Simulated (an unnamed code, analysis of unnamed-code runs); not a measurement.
# LaNbO4 (C2/c): the host for defect calculations

Before any defect goes in: LaNbO4 (C2/c) at rest, and how it screens a charge.

Method: plane-wave PAW DFT, LDA; relaxation of the host's cell and atoms, in the first sound run; inputs show where later runs differ, in the unnamed code.

### Step 1. The starting structure

It takes space group C2/c (No. 15, monoclinic). The conventional cell has a = 7.381 Å, b = 11.549 Å, c = 5.238 Å, α = 90.00°, β = 131.06°, γ = 90.00°. Nearest to La lie 8 O at 2.46 to 2.55 Å. Nearest to Nb lie 4 O at 1.87 to 1.94 Å. O has 2 Nb at 1.94 to 2.54 Å and 2 La at 2.49 to 2.55 Å nearest. Nearest to O lie 1 Nb at 1.87 Å and 2 La at 2.46 to 2.52 Å. Farther neighbours and most contacts between anions are not listed.

### Step 2. Host cell relaxation

Lattice and positions are set free, within the symmetry that the program keeps.

Contents of cell/input.yaml:

```yaml
crystal:
  lattice:
    - [3.6903076, -5.7743674, 0.0]
    - [3.6903076, 5.7743674, 0.0]
    - [-3.4407208, 0.0, 3.9500906]
  atoms:
    - { symbol: La, position: [0.6294335, 0.3705665, 0.75] }
    - { symbol: La, position: [0.3705665, 0.6294335, 0.25] }
    - { symbol: Nb, position: [0.10453153, 0.89546847, 0.75] }
    - { symbol: Nb, position: [0.89546847, 0.10453153, 0.25] }
    - { symbol: O, position: [0.79365051, 0.7290684, 0.31249449] }
    - { symbol: O, position: [0.2709316, 0.20634949, 0.18750551] }
    - { symbol: O, position: [0.20634949, 0.2709316, 0.68750551] }
    - { symbol: O, position: [0.7290684, 0.79365051, 0.81249449] }
    - { symbol: O, position: [0.05493291, 0.64330766, 0.83925586] }
    - { symbol: O, position: [0.35669234, 0.94506709, 0.66074414] }
    - { symbol: O, position: [0.94506709, 0.35669234, 0.16074414] }
    - { symbol: O, position: [0.64330766, 0.05493291, 0.33925586] }
basis:
  ecutwfc: 420
  xc_grid: 2
hamiltonian:
  xc: lda
kpoints:
  mp_grid: { grid: [6, 6, 7] }
scf:
  occupations: { method: fixed }
  max_iter: 100
relax:
  f_tol: 0.005
  max_steps: 60
  cell: {}
output:
  forces: true
  stress: true
checkpoint:
  write: "../cell.run"
  compress: false
  write_wavefunctions: false
  write_every: 100000
```

Command:

```
$ dft run input.yaml --threads 4 --pin off --max-ram 7536MiB --backend cpu --events-out ev --progress --plain --runs-dir out
```

Numbers of over 12 decimals in the logs are rounded to 6 here.

Output:

```text
[... repeated set-up lines and file paths are left out, and long positions are rounded to six places ...]
Engine: dft, x86_64-unknown-linux-gnu
Pseudopotentials: kind: paw
Pseudopotential: La, paw, valence charge 11, recommended cutoff 420 eV (normal), La.paw
Pseudopotential: Nb, paw, valence charge 13, recommended cutoff 420 eV (normal), Nb.paw
Pseudopotential: O, paw, valence charge 6, recommended cutoff 420 eV (normal), O.paw
Functional definition: SPW92
  exchange = slater_x
  correlation = pw_c
Crystal: 12 atoms, lattice volume = 168.346 Å³
Basis set: ecut = 420 eV, 3307 PW (Γ), exchange–correlation on 96×96×72 points (8 copies of the dense FFT grid, shifted against one another)
Bands: 60, of which v1, the nominal top of the filled ones, is band 48 counted from 1 (47 counted from 0)
Symmetry: 4 space group operations
Space group: C2/c (ITA 15), of the structure as read, at distance tolerance 5.5e-5 Å
k-points: 76 of 252
Non-local potential: La, projectors of the file, l = 0: 3, l = 1: 2, l = 2: 2, l = 3: 3
Non-local potential: Nb, projectors of the file, l = 0: 3, l = 1: 2, l = 2: 2, l = 3: 1
Non-local potential: O, projectors of the file, l = 0: 2, l = 1: 2, l = 2: 1
PAW form: soft (Blöchl's): semilocal exchange-correlation on the pseudo side does not see the compensation charge
PAW frozen core: La, regenerated for the run's functional, and the local potential with it (the file was generated under x = pbe(κ = 0.804, μ = 0.219515), c = pbe(β = 0.066725))
PAW frozen core: Nb, regenerated for the run's functional, and the local potential with it (the file was generated under x = pbe(κ = 0.804, μ = 0.219515), c = pbe(β = 0.066725))
PAW frozen core: O, regenerated for the run's functional, and the local potential with it (the file was generated under x = pbe(κ = 0.804, μ = 0.219515), c = pbe(β = 0.066725))
PAW one-centre angular grid: La, 590 points (default); XC on 64 Gauss nodes
PAW one-centre angular grid: Nb, 590 points (default); XC on 64 Gauss nodes
PAW one-centre angular grid: O, 110 points (default); XC on 64 Gauss nodes
Initial density: superposition of atomic densities (neutral atoms: chi_scale 0, normalization atom), corrected by the library's trained network
Initial wavefunctions: pseudopotential atomic-orbital guess
Functional: x = slater, c = lda
SCF iter   1: F=—  HF=-25497.796850 eV  |F-HF|=—  |Δ(HF+E_count)|=         —  Δρ=1.76e-2  dr2=4.92e-1  ethr=1.77e-3  ⟨swp⟩=4.6  Hψ=15452  notcnv=0  defer=723
preconditioner: auto → Resta (q_TF=auto, 2.484 Å⁻¹)  ε∞=5.9  [insulator: Δε(μ)=3.374 eV  Ē_g=11.257 eV  n_scr=36 (ndim 8)  ℏωp=24.9 eV  f_vac=0.029  ε∞_Penn≈5.9]
SCF iter   2: F=—  HF=-25497.703052 eV  |F-HF|=—  |Δ(HF+E_count)|=   9.38e-2  Δρ=7.01e-3  dr2=6.19e-2  ethr=5.12e-4  ⟨swp⟩=2.8  Hψ=8280  notcnv=0  defer=736
SCF iter   3: F=—  HF=-25497.691261 eV  |F-HF|=—  |Δ(HF+E_count)|=   1.18e-2  Δρ=2.51e-3  dr2=6.80e-3  ethr=6.44e-5  ⟨swp⟩=2.9  Hψ=6030  notcnv=0  defer=455
automatic band count: iteration 3 solves 56 bands in place of 60: the levels show a gap, and the empty bands left out lie too high to hold charge; the band table lists the bands solved (type scf.n_extra_bands for more)
SCF iter   4: F=—  HF=-25497.689825 eV  |F-HF|=—  |Δ(HF+E_count)|=   1.44e-3  Δρ=7.40e-4  dr2=9.06e-4  ethr=7.09e-6  ⟨swp⟩=3.0  Hψ=6112  notcnv=0  defer=456
SCF iter   5: F=—  HF=-25497.689694 eV  |F-HF|=—  |Δ(HF+E_count)|=   1.31e-4  Δρ=3.37e-4  dr2=1.95e-4  ethr=9.43e-7  ⟨swp⟩=2.0  Hψ=6730  notcnv=0  defer=456
SCF iter   6: F=—  HF=-25497.689670 eV  |F-HF|=—  |Δ(HF+E_count)|=   2.34e-5  Δρ=8.53e-5  dr2=1.45e-5  ethr=2.03e-7  ⟨swp⟩=2.0  Hψ=5505  notcnv=0  defer=447
SCF iter   7: F=—  HF=-25497.689606 eV  |F-HF|=—  |Δ(HF+E_count)|=   6.42e-5  Δρ=1.53e-5  dr2=5.52e-7  ethr=1.51e-8  ⟨swp⟩=2.9  Hψ=8546  notcnv=0  defer=376
SCF iter   8: F=-25497.689606 eV  HF=-25497.689606 eV  |F-HF|=7.20e-10  |Δ(HF+E_count)|=   1.83e-7  Δρ=3.64e-6  dr2=3.13e-8  ethr=1.04e-10  ⟨swp⟩=4.6  Hψ=15778  notcnv=0
SCF 1 converged in 8 iterations: F = -25497.689606 eV  dr2 = 3.13e-8
  greatest PAW one-centre occupation: 0.997 electrons in one spin orbital (limit 2), on the Nb atom at site 3 (counted from 0), in its partial waves of l = 0
relax step   1: F+E_penalty+E_count = -25497.68960634 eV  Δ(F+E_penalty+E_count) = +0.000e0 eV  max|allowed force component| = 5.338e-1 eV/Å  Δτ_max = 0.0000 Å  P = -9.720 GPa  Ω = 168.346 Å³  (8 SCF iters, dr2 threshold 1.00e-7 eV, accepted)
[... the SCF cycles and remarks between the steps are left out from here to the last step ...]
relax step   2: F+E_penalty+E_count = -25497.70940658 eV  Δ(F+E_penalty+E_count) = -1.980e-2 eV  max|allowed force component| = 4.628e-1 eV/Å  Δτ_max = 0.0464 Å  P = +10.363 GPa  Ω = 149.909 Å³  energy of the carried Pulay correction = +9.424e-2 eV  (8 SCF iters, dr2 threshold 1.20e-6 eV, rejected (line search))
relax step   3: F+E_penalty+E_count = -25498.00873788 eV  Δ(F+E_penalty+E_count) = -3.191e-1 eV  max|allowed force component| = 8.376e-2 eV/Å  Δτ_max = 0.0348 Å  P = -1.304 GPa  Ω = 160.329 Å³  energy of the carried Pulay correction = +3.968e-2 eV  (11 SCF iters, accepted)
relax step   4: F+E_penalty+E_count = -25498.02748908 eV  Δ(F+E_penalty+E_count) = -1.875e-2 eV  max|allowed force component| = 6.246e-2 eV/Å  Δτ_max = 0.0125 Å  P = +0.440 GPa  Ω = 158.790 Å³  energy of the carried Pulay correction = +4.752e-2 eV  (6 SCF iters, dr2 threshold 1.20e-6 eV, accepted)
relax step   5: F+E_penalty+E_count = -25498.03648888 eV  Δ(F+E_penalty+E_count) = -9.000e-3 eV  max|allowed force component| = 5.606e-2 eV/Å  Δτ_max = 0.0168 Å  P = +0.499 GPa  Ω = 158.577 Å³  energy of the carried Pulay correction = +4.860e-2 eV  (7 SCF iters, dr2 threshold 1.20e-6 eV, accepted)
relax step   6: F+E_penalty+E_count = -25498.04421666 eV  Δ(F+E_penalty+E_count) = -7.728e-3 eV  max|allowed force component| = 6.156e-2 eV/Å  Δτ_max = 0.0499 Å  P = +0.112 GPa  Ω = 158.346 Å³  energy of the carried Pulay correction = +4.979e-2 eV  (7 SCF iters, dr2 threshold 1.20e-6 eV, accepted)
relax step   7: F+E_penalty+E_count = -25498.04519695 eV  Δ(F+E_penalty+E_count) = -9.803e-4 eV  max|allowed force component| = 3.952e-2 eV/Å  Δτ_max = 0.0103 Å  P = +0.012 GPa  Ω = 158.568 Å³  energy of the carried Pulay correction = +4.865e-2 eV  (6 SCF iters, dr2 threshold 2.37e-7 eV, accepted)
relax step   8: F+E_penalty+E_count = -25498.04515936 eV  Δ(F+E_penalty+E_count) = +3.759e-5 eV  max|allowed force component| = 1.593e-2 eV/Å  Δτ_max = 0.0033 Å  P = -0.022 GPa  Ω = 158.598 Å³  energy of the carried Pulay correction = +4.850e-2 eV  (6 SCF iters, dr2 threshold 9.76e-8 eV, accepted)
relax step   9: F+E_penalty+E_count = -25498.04532290 eV  Δ(F+E_penalty+E_count) = -1.635e-4 eV  max|allowed force component| = 4.573e-3 eV/Å  Δτ_max = 0.0011 Å  P = -0.002 GPa  Ω = 158.574 Å³  energy of the carried Pulay correction = +4.862e-2 eV  (6 SCF iters, dr2 threshold 1.59e-8 eV, accepted)
relax step  10: F+E_penalty+E_count = -25498.01054881 eV  Δ(F+E_penalty+E_count) = +3.477e-2 eV  max|allowed force component| = 4.570e-3 eV/Å  Δτ_max = 0.0000 Å  P = -0.393 GPa  Ω = 158.574 Å³  stress off target by 4.81e-1 GPa  SCF on the basis re-selected at this cell (its energy is not comparable with the rows above)  (8 SCF iters)
relax step  11: F+E_penalty+E_count = -25498.01350289 eV  Δ(F+E_penalty+E_count) = -2.954e-3 eV  max|allowed force component| = 2.829e-2 eV/Å  Δτ_max = 0.0039 Å  P = +0.101 GPa  Ω = 158.079 Å³  energy of the carried Pulay correction = +2.515e-3 eV  (6 SCF iters, dr2 threshold 5.79e-7 eV, accepted)
relax step  12: F+E_penalty+E_count = -25498.01351449 eV  Δ(F+E_penalty+E_count) = -1.161e-5 eV  max|allowed force component| = 9.653e-3 eV/Å  Δτ_max = 0.0023 Å  P = +0.032 GPa  Ω = 158.109 Å³  energy of the carried Pulay correction = +2.362e-3 eV  (6 SCF iters, dr2 threshold 5.56e-8 eV, accepted)
relax step  13: F+E_penalty+E_count = -25498.01333307 eV  Δ(F+E_penalty+E_count) = +1.814e-4 eV  max|allowed force component| = 6.387e-3 eV/Å  Δτ_max = 0.0010 Å  P = -0.008 GPa  Ω = 158.151 Å³  energy of the carried Pulay correction = +2.150e-3 eV  (6 SCF iters, dr2 threshold 1.44e-8 eV, accepted)
relax step  14: F+E_penalty+E_count = -25498.01337003 eV  Δ(F+E_penalty+E_count) = -3.696e-5 eV  max|allowed force component| = 5.122e-4 eV/Å  Δτ_max = 0.0004 Å  P = -0.003 GPa  Ω = 158.144 Å³  energy of the carried Pulay correction = +2.184e-3 eV  (5 SCF iters, dr2 threshold 2.55e-9 eV, accepted)
iter 1 solved again at ethr=8.46e-8 eV; its pass at ethr=3.10e-3 eV (dr2=8.12e-5 eV) is discarded
SCF iter   1: F=—  HF=-25498.011294 eV  |F-HF|=—  |Δ(HF+E_count)|=         —  Δρ=3.01e-5  dr2=2.09e-7  ethr=8.46e-8  ⟨swp⟩=3.8  Hψ=26999  notcnv=0  defer=760
SCF iter   2: F=—  HF=-25498.011238 eV  |F-HF|=—  |Δ(HF+E_count)|=   5.59e-5  Δρ=1.42e-5  dr2=5.90e-8  ethr=2.18e-10  ⟨swp⟩=2.0  Hψ=7628  notcnv=0  defer=754
SCF iter   3: F=—  HF=-25498.011238 eV  |F-HF|=—  |Δ(HF+E_count)|=   1.05e-8  Δρ=5.67e-6  dr2=8.40e-9  ethr=6.14e-11  ⟨swp⟩=2.0  Hψ=5357  notcnv=0  defer=754
SCF iter   4: F=—  HF=-25498.011238 eV  |F-HF|=—  |Δ(HF+E_count)|=   1.88e-9  Δρ=6.02e-7  dr2=4.03e-10  ethr=8.75e-12  ⟨swp⟩=2.0  Hψ=5869  notcnv=0  defer=754
SCF iter   5: F=—  HF=-25498.011238 eV  |F-HF|=—  |Δ(HF+E_count)|=  2.55e-11  Δρ=2.93e-7  dr2=1.30e-10  ethr=1.00e-12  ⟨swp⟩=5.0  Hψ=19363  notcnv=0
SCF iter   6: F=-25498.011238 eV  HF=-25498.011238 eV  |F-HF|=0.00e0  |Δ(HF+E_count)|=  3.27e-11  Δρ=6.55e-8  dr2=1.22e-11  ethr=1.00e-12  ⟨swp⟩=4.0  Hψ=13525  notcnv=0
SCF 15 converged in 6 iterations: F = -25498.011238 eV  dr2 = 1.22e-11
relax step  15: F+E_penalty+E_count = -25498.01123807 eV  Δ(F+E_penalty+E_count) = +2.132e-3 eV  max|allowed force component| = 5.209e-4 eV/Å  Δτ_max = 0.0000 Å  P = -0.017 GPa  Ω = 158.144 Å³  stress off target by 2.54e-2 GPa  SCF on the basis re-selected at this cell (its energy is not comparable with the rows above)  (6 SCF iters)
basis re-selected at this cell: Δ(F+E_penalty+E_count) = +2.132e-3 eV, ΔP = -0.014 GPa vs the last step (what re-selecting the basis moved, of the pressure what is left beyond the Pulay correction that the steps carried, after the strain that the cell walked [...]
SCF converged after 6 iterations
Free energy (F): -25498.011238 eV
Harris-Foulkes:  -25498.011238 eV  (|F-HF|=0.00e0)
Internal energy: -25498.011238 eV  (E = F + TS)
E sigma→0 (E₀):  -25498.011238 eV
Fermi energy:    9.379648 eV
--- Per-component energies (eV) ---
  E_band       = -312.643529
  E_kinetic    = 2576.615653
  E_local      = -5340.343998  (includes V_loc(G=0)·N_el)
  E_nonlocal   = 839.464071
  E_hartree    = 1866.389839
  E_xc         = -1210.038493
  E_vxc        = -1471.610597  (∫ρ·V_xc dr)
  E_paw        = -17594.081076  (= ΣΔE_a)
  E_vpaw       = -649.568343  (= ΣTr[D̂ρ^β])
  E_aug_tail   = 0.020102  (compensation charges beyond the density's cutoff)
  E_ewald      = -6638.309529
  E_core_change = 2.272193  (= ΣΔE_core)
  E_smearing   = -0.000000  (= −TS)
  E_closure    = -0.000000  (closes the sum)
  Σ components = -25498.011238   (vs F -25498.011238, Δ=0.00e0)
--- Forces (eV/Å), atoms counted from 1 ---
  atom   1  La    -0.00000000    -0.00048278     0.00000000
  atom   2  La     0.00000000     0.00048278     0.00000000
  atom   3  Nb    -0.00000000    -0.00043368     0.00000000
  atom   4  Nb     0.00000000     0.00043368     0.00000000
  atom   5  O      0.00000605     0.00024723     0.00015067
  atom   6  O     -0.00000605     0.00024723    -0.00015067
  atom   7  O     -0.00000605    -0.00024723    -0.00015067
  atom   8  O      0.00000605    -0.00024723     0.00015067
  atom   9  O      0.00034462     0.00052088    -0.00018832
  atom  10  O     -0.00034462     0.00052088     0.00018832
  atom  11  O     -0.00034462    -0.00052088     0.00018832
  atom  12  O      0.00034462    -0.00052088    -0.00018832
  max |Σ_I F_I| component: 3.25e-19 eV/Å
--- Stress (GPa, compression-positive) ---
       -0.019989       0.000000       0.008662
        0.000000      -0.025389       0.000000
        0.008662       0.000000      -0.005055
  P = ⅓ Tr σ = -0.0168 GPa (-0.168 kbar)
--- Relaxed structure (13 steps of the walk, 12 accepted, 2 SCFs on fresh bases) ---
  F+E_penalty+E_count = -25498.01123807 eV   max|allowed force component| = 5.209e-4 eV/Å   (the final SCF, on the basis selected at the relaxed cell)
  cell:  # Å, volume = 158.1444 Å³
    - [3.578824, -5.633377, 0.034651]
    - [3.578824, 5.633377, 0.034651]
    - [-3.299686, -2.0246793185351144e-18, 3.890116]
  atoms:
    - { symbol: La, position: [0.631452, 0.368548, 0.750000] }
    - { symbol: La, position: [0.368548, 0.631452, 0.25] }
    - { symbol: Nb, position: [0.098127, 0.901873, 0.750000] }
    - { symbol: Nb, position: [0.901873, 0.098127, 0.25] }
    - { symbol: O, position: [0.798468, 0.737510, 0.301986] }
    - { symbol: O, position: [0.262490, 0.201532, 0.198014] }
    - { symbol: O, position: [0.201532, 0.262490, 0.698014] }
    - { symbol: O, position: [0.737510, 0.798468, 0.801986] }
    - { symbol: O, position: [0.056258, 0.645141, 0.838014] }
    - { symbol: O, position: [0.354859, 0.943742, 0.661986] }
    - { symbol: O, position: [0.943742, 0.354859, 0.161986] }
    - { symbol: O, position: [0.645141, 0.056258, 0.338014] }
```

Run time: 1.8 min. Hardware: 4 threads of Intel Xeon Platinum 8375C at 2.90GHz (Ice Lake), shared host; peak memory 1.2 GiB.

The steps of the relaxation:

```tsv
step	energy less that of the first step (eV)	largest force component (eV/Å)	pressure (GPa)	volume (Å³)
1	0.0000	0.5338	-9.72	168.35
2	-0.0198	0.4628	10.36	149.91
3	-0.3191	0.0838	-1.30	160.33
4	-0.3379	0.0625	0.44	158.79
5	-0.3469	0.0561	0.50	158.58
6	-0.3546	0.0616	0.11	158.35
7	-0.3556	0.0395	0.01	158.57
8	-0.3556	0.0159	-0.02	158.60
9	-0.3557	0.0046	0.00	158.57
10	-0.3209	0.0046	-0.39	158.57
11	-0.3239	0.0283	0.10	158.08
12	-0.3239	0.0097	0.03	158.11
13	-0.3237	0.0064	-0.01	158.15
14	-0.3238	0.0005	0.00	158.14
15*	-0.3216	0.0005	-0.02	158.14
```

Relaxation steps marked * repeat the geometry before them on a plane-wave basis chosen anew for their cell, so energy and pressure can jump there. The log counts 2 steps on a newly chosen plane-wave basis, not all of them marked here; energy and pressure can jump at such steps. Relaxation step 2 was tried and not accepted.

The run keeps the 4 symmetry operations that it works with, so distortions that break them were not tested.

```tsv
cell as run	before	after	change
a (Å)	6.853	6.674	-2.6 %
b (Å)	6.853	6.674	-2.6 %
c (Å)	5.238	5.101	-2.6 %
α (°)	110.71	110.05	-0.6 %
β (°)	110.71	110.05	-0.6 %
γ (°)	114.84	115.14	+0.3 %
volume (Å³/atom)	14.03	13.18	-6.1 %
```

The atoms that moved most (Å, as changes of fractional coordinates times the final cell):

```tsv
atom	dx	dy	dz	length
O8	0.082	-0.020	-0.040	0.094
O7	-0.082	-0.020	0.040	0.094
O6	-0.082	0.020	0.040	0.094
O5	0.082	0.020	-0.040	0.094
Nb3	0.000	0.072	0.000	0.072
Nb4	0.000	-0.072	0.000	0.072
La2	0.000	0.023	0.000	0.023
La1	0.000	-0.023	0.000	0.023
```

This step gave:

| Property | Result |
| --- | --- |
| pressure | -0.01681 GPa |

The relaxation ends with a largest force component of 5.2e-4 eV/Å and a pressure of -0.02 GPa.

(Part 1 of 3 ends here.)

[Logs are printed without paths, hosts, clocks, repeated set-up lines and the standing remarks that a program may print on its own settings, such as how far it seeks lower states.]

[Hosts, paths, dates, database ids (printed as entryN), source tags and the programs' standing remarks are cut or masked in the printed files.]

[Runs of the host that timed out are not shown.]

[For some hosts the program warned that the k-mesh of the response run may be too coarse for force constants and the static dielectric constant; such warnings are not always shown.]
